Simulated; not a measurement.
**From HSE06 to G0W0: GaS (P6_3/mmc)**

Aim: the quasiparticle gap of GaS (P6_3/mmc), starting from HSE06.

Program: an electronic-structure code. Level of theory: HSE06, then G0W0 on it, plane waves, PAW. Results are calculated unless marked as measured.

**The experiments to reproduce.**

- Gap 3.05 eV: direct gap; 77 K; bulk crystal (earlier work) (quoted in “Vapor-liquid-solid growth of highly-mismatched semiconductor nanowires with high-fidelity van der Waals layer stacking”, 2022, arxiv:2211.03366).

- Gap 2.52 eV: optical gap from photocurrent edge; photoconductivity spectroscopy; bulk crystal (thick flake, 300-350 nm, on Au electrodes) (“Growth and Liquid-Phase Exfoliation of GaSe1−xSx Crystals”, 2022, pmc:9605154).

- Gap 2.58 eV: indirect gap from Tauc plot; optical absorption, Tauc plot; 300 K; bulk crystal (layered crystal grown by chemical vapour transport with I2) (“Photoelectric Properties of GaS1−xSex (0 ≤ x ≤ 1) Layered Crystals”, 2024, pmc:11054839).

This is a report of a sequence of runs, with most program output left out.

In doubt: masses and optical values from hybrid runs of this build are listed as unsure (step 3), which bears on the screening that GW takes from such a start.

## Step 1: Starting point

It takes space group P6_3/mmc (No. 194, hexagonal). Conventional cell: a = 3.585 Å, b = 3.585 Å, c = 15.500 Å, α = 90.00°, β = 90.00°, γ = 120.00°. Nearest to Ga lie 3 S at 2.34 Å and 1 Ga at 2.48 Å. Nearest to S lie 3 Ga at 2.34 Å. Farther neighbours and most contacts between anions are not listed.

The cell and positions come from the Crystallography Open Database and are kept as given unless a step says otherwise. The default PAW set here is soft_2. Its files were made with PBE.

## Step 2: HSE06 levels on the mesh and at the corners of the zone

HSE06 mixes in a quarter of exact exchange at short range. Exchange couples all pairs of k points, which makes a full band path dear, so levels are read on the mesh and at chosen points.

This step: DFT, HSE06, plane waves, PAW.

input.yaml

```yaml
crystal:
  lattice:
    - [3.585, 0.0, 0.0]
    - [-1.7925, 3.1047010726, 0.0]
    - [0.0, 0.0, 15.5]
  atoms:
    - { symbol: Ga, position: [0.3333333333, 0.6666666667, 0.17] }
    - { symbol: Ga, position: [0.6666666667, 0.3333333333, 0.67] }
    - { symbol: Ga, position: [0.3333333333, 0.6666666667, 0.33] }
    - { symbol: Ga, position: [0.6666666667, 0.3333333333, 0.83] }
    - { symbol: S, position: [0.3333333333, 0.6666666667, 0.6] }
    - { symbol: S, position: [0.6666666667, 0.3333333333, 0.1] }
    - { symbol: S, position: [0.3333333333, 0.6666666667, 0.9] }
    - { symbol: S, position: [0.6666666667, 0.3333333333, 0.4] }
kpoints:
  mp_grid: { grid: [6, 6, 2] }
  band_path:
    path:
      - [0.0, 0.0, 0.0]
      - [0.5, 0.0, 0.0]
      - [0.33333333, 0.33333333, 0.0]
      - [0.0, 0.0, 0.5]
      - [0.5, 0.0, 0.5]
      - [0.33333333, 0.33333333, 0.5]
    npoints: 1
hamiltonian:
  xc: hse06
scf:
  occupations: { method: fixed }
  n_extra_bands: 6
output:
  eigenvalues: true
```

Launch:

```
$ dft run input.yaml --threads 3 --pin off --max-ram 64512MiB --backend cuda --events-out ev --progress --plain --runs-dir out --devices 1 --max-vram 24GiB  # rebuilt from the run's record
```

The job ended after 30 s (1 × NVIDIA H100 80GB HBM3 (shared by 3 runs) with 3 threads of AMD EPYC 7R13 (Zen 3), shared host; peak memory 1.7 GiB).

This step gave:

- gap: 2.275 eV
- valence top at: Γ
- conduction bottom at: M
- least direct gap: 2.634 eV
- exact-exchange fraction: 0.25

The gap is indirect, with the least direct gap 0.36 eV higher.

## Step 3: The quasiparticle correction

G0W0 replaces the xc potential by the self-energy, built once from these orbitals. Only a window of levels is corrected, while the sums run over the empty bands that the input names.

This step: G0W0 on HSE06, plane waves, PAW.

input.yaml, the sections that differ from step 2:

```yaml
kpoints:
  mp_grid: { grid: [6, 6, 2] }
scf:
  occupations: { method: fixed }
gw:
  n_empty_bands: 1278
  ecut_chi: 220.0
  qp_bands: [v2, c2]
  qp_kpoints: band_edges
  screening: { model: contour_deformation }
# crystal, hamiltonian: as in step 2
# output: removed
```

The job ended after 6.4 min (1 × NVIDIA H100 80GB HBM3 (shared by 3 runs) with 3 threads; peak memory 6.3 GiB).

This step gave:

```yaml
bands_summed: 1316
rpa_eps_infinity_on_this_mesh_eigenvalues: 4.344, 5.443, 5.443
plane_waves_in_the_screening_matrix: 1327
q_points_in_the_mesh: 72
g0w0_gap_on_the_mesh: 2.802 eV
k_of_the_valence_top: 0, 0, 0
k_of_the_conduction_bottom: 0, -0.5, 0
starting_gap_on_the_mesh: 2.275 eV
z_at_the_valence_top: 0.7926
z_at_the_conduction_bottom: 0.8182
least_direct_g0w0_gap_on_the_computed_points: 3.140 eV
```

The gap on the mesh goes from 2.28 eV to 2.80 eV, a correction of +0.53 eV. Between the two edge states, bare exchange in place of the xc potential would open the gap by 5.19 eV, and correlation takes back 4.66 eV.

Limits: finite bands, cutoff and mesh; no spin-orbit coupling. v1 is the top filled band, c1 the lowest empty one. Levels before and after the correction, in eV, zero at the valence-band top of each column:

|  | conduction bottom | valence top |
| --- | --- | --- |
| HSE06 | 2.28 | 0.00 |
| G0W0 | 2.80 | 0.00 |

|  | level | occupation | energy (eV) |
| --- | --- | --- | --- |
| HSE06 | Γ v2 | 2 | -1.524 |
| HSE06 | Γ v1 | 2 | 0.000 |
| HSE06 | Γ c1 | 0 | 2.634 |
| HSE06 | Γ c2 | 0 | 3.343 |
| HSE06 | (0 -0.5 0) v2 | 2 | -2.301 |
| HSE06 | (0 -0.5 0) v1 | 2 | -1.729 |
| HSE06 | (0 -0.5 0) c1 | 0 | 2.275 |
| HSE06 | (0 -0.5 0) c2 | 0 | 2.619 |
| G0W0 | Γ v2 | 2 | -1.569 |
| G0W0 | Γ v1 | 2 | 0.000 |
| G0W0 | Γ c1 | 0 | 3.140 |
| G0W0 | Γ c2 | 0 | 3.909 |
| G0W0 | (0 -0.5 0) v2 | 2 | -2.347 |
| G0W0 | (0 -0.5 0) v1 | 2 | -1.771 |
| G0W0 | (0 -0.5 0) c1 | 0 | 2.802 |
| G0W0 | (0 -0.5 0) c2 | 0 | 3.164 |

Mean over the mesh in bins of 0.25 1/Å. Table of static inverse dielectric function, diagonal by length of q+G:

| length of q+G (Å⁻¹) | static inverse dielectric function, diagonal |
| --- | --- |
| 0.30 | 0.226 |
| 0.52 | 0.264 |
| 0.74 | 0.316 |
| 0.99 | 0.385 |
| 1.27 | 0.463 |
| 1.52 | 0.532 |
| 1.77 | 0.597 |
| 2.01 | 0.651 |
| 2.26 | 0.704 |
| 2.50 | 0.748 |
| 2.75 | 0.786 |
| 3.00 | 0.819 |
| 3.26 | 0.847 |
| 3.51 | 0.871 |
| 3.75 | 0.892 |
| 4.00 | 0.910 |
| 4.25 | 0.925 |
| 4.50 | 0.938 |
| 4.75 | 0.948 |
| 5.00 | 0.957 |
| 5.26 | 0.964 |
| 5.51 | 0.970 |
| 5.75 | 0.974 |
| 6.00 | 0.978 |
| 6.25 | 0.982 |
| 6.50 | 0.985 |
| 6.75 | 0.987 |
| 7.00 | 0.990 |
| 7.25 | 0.992 |
| 7.49 | 0.993 |

How the two edges are built up, in eV (the quasiparticle level is the starting level plus Σx plus Σc less Vxc):

| run | edge | start | Σx | Σc | Vxc | Z | QP |
| --- | --- | --- | --- | --- | --- | --- | --- |
| G0W0 | valence top | 5.85 | -17.49 | 1.11 | -15.84 | 0.79 | 5.31 |
| G0W0 | conduction bottom | 8.13 | -7.64 | -3.55 | -11.18 | 0.82 | 8.11 |

For a hybrid start, Vxc holds its share of exact exchange.

## Step 4: What came out

```
HSE06 gap            : 2.28 eV, indirect
G0W0 gap on the mesh : 2.80 eV, from k = Γ to k = (0.000, -0.500, 0.000)
GW settings          : 6×6×2 mesh, 1278 empty bands, screening to 220 eV
known limits         : not at the basis limit; no spin-orbit coupling
```

The correction moves the gap on the mesh from 2.28 eV to 2.80 eV (+0.53 eV): the valence edge shifts by −0.54 eV and the conduction edge by −0.01 eV on the run's own scale. Z is 0.79 and 0.82 at the edges, as usual for well-defined quasiparticles. The GW step took 6.4 min, about 13 times the 30 s of the HSE06 step. Bands and cutoff are finite, so the gap is not at the basis limit. The miss can reach some tenths of an eV and take either sign; the mesh is an error of its own. Against experiment, by G0W0@HSE06: the direct gap of 3.14 eV lies +0.09 eV from the measured 3.05 eV (direct, 77 K, quoted 2022); the gap of 2.80 eV lies +0.28 eV from the measured 2.52 eV (optical, 2022); the gap of 2.80 eV lies +0.22 eV from the measured 2.58 eV (indirect, 300 K, 2024). An exciton line or allowed optical edge lies below the quasiparticle gap by the binding energy; a forbidden edge can push the onset above it. The calculation has static nuclei and no excitons; a measured gap holds zero-point and thermal motion, which mostly lowers it. The many-body steps are scalar-relativistic: spin-orbit coupling is not in them.

[Paths, hosts, dates, memory and timing lines, banners, echoed tables and standing remarks are left out of the program output.]

[Logs are printed without paths, hosts, clocks, repeated set-up lines and the standing remarks that a program may print on its own settings, such as how far it seeks lower states.]

[Runs of the session that timed out or met a known fault of the program may be left out.]

[Cells called generated may have been cut or substituted from an entry of the Crystallography Open Database or the Materials Project.]

[Hosts, paths, dates, database ids (printed as entryN), source tags and the programs' standing remarks are cut or masked in the printed files.]
